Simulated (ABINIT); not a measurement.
BAs (F-43m), treated twice.

```
B As
1.0
     0.00000    2.38850    2.38850
     2.38850    0.00000    2.38850
     2.38850    2.38850    0.00000
B As
1 1
Direct
  0.00000 0.00000 0.00000
  0.25000 0.25000 0.25000
```

The cell and positions come from the Crystallography Open Database and are kept as given unless a step says otherwise.

The first (ABINIT, G0W0 on PBE, norm-conserving files, 6×6×6 mesh, 157 bands, screening to 228.6 eV, Godby-Needs plasmon pole) moved the gap on the mesh from 1.29 eV to 1.91 eV.

Q: What gap does the second give (ABINIT, evGW on PBE, norm-conserving files, 6×6×6 mesh, 157 bands, screening to 228.6 eV, Godby-Needs plasmon pole, carried to self-consistency)?

2.10 eV, that is +0.19 eV from the first. Updating W too weakens the screening and widens the gap further.

A denser mesh or path gives a starting gap of 1.21 eV: the GW mesh misses a band edge, so its gaps are not the fundamental one.

In the updated screening the q = 0 part is built from Kohn-Sham bands under a rigid shift, the other q from the quasiparticle levels.

Wall times in the study that this comes from, which may hold more runs than are used here (ABINIT, PBE, BAs, 2 atoms, cutoff 44 Ha), all on 4 MPI ranks of Intel Xeon Platinum 8375C at 2.90GHz (Ice Lake), shared host:

| run | k-mesh | bands | screening cutoff | frequencies | runs | wall time |
| --- | --- | --- | --- | --- | --- | --- |
| SCF | 8×8×8 | – | – | – | 1 | 17 s |
| states at fixed density | 6×6×6 | 165 | – | – | 1 | 43 s |
| screening | 6×6×6 | 157 | 8.4 Ha | plasmon pole | 1 | 3.7 min |
| G0W0 self-energy | 6×6×6 | 157 | 8.4 Ha | plasmon pole | 1 | 22 s |
| screening, one cycle | 6×6×6 | 157 | 8.4 Ha | plasmon pole | 4 | 8.7 s to 3.7 min each |
| evGW self-energy, one cycle | 6×6×6 | 157 | 8.4 Ha | plasmon pole | 2 | 9.3 to 9.4 min each |

Each time is that of one step. Some steps read the files of earlier runs, which need not all be listed here.

[Paths, hosts, dates, memory and timing lines, banners, echoed tables and standing remarks are left out of the program output.]

[Logs are printed without paths, hosts, clocks, repeated set-up lines and the standing remarks that a program may print on its own settings, such as how far it seeks lower states.]

[Runs of the session that timed out or met a known fault of the program may be left out.]

[Hosts, paths, dates, database ids (printed as entryN), source tags and the programs' standing remarks are cut or masked in the printed files.]

[G0W0 gaps are taken among the corrected bands and points alone; a level outside them can change the order at an edge.]

[Where the unnamed code stands beside ABINIT at settings called matched, ABINIT's density can come from a denser mesh and the files from another edition; pairs whose starting gaps differed by over 0.03 eV were left out, so agreement reads better than it is.]
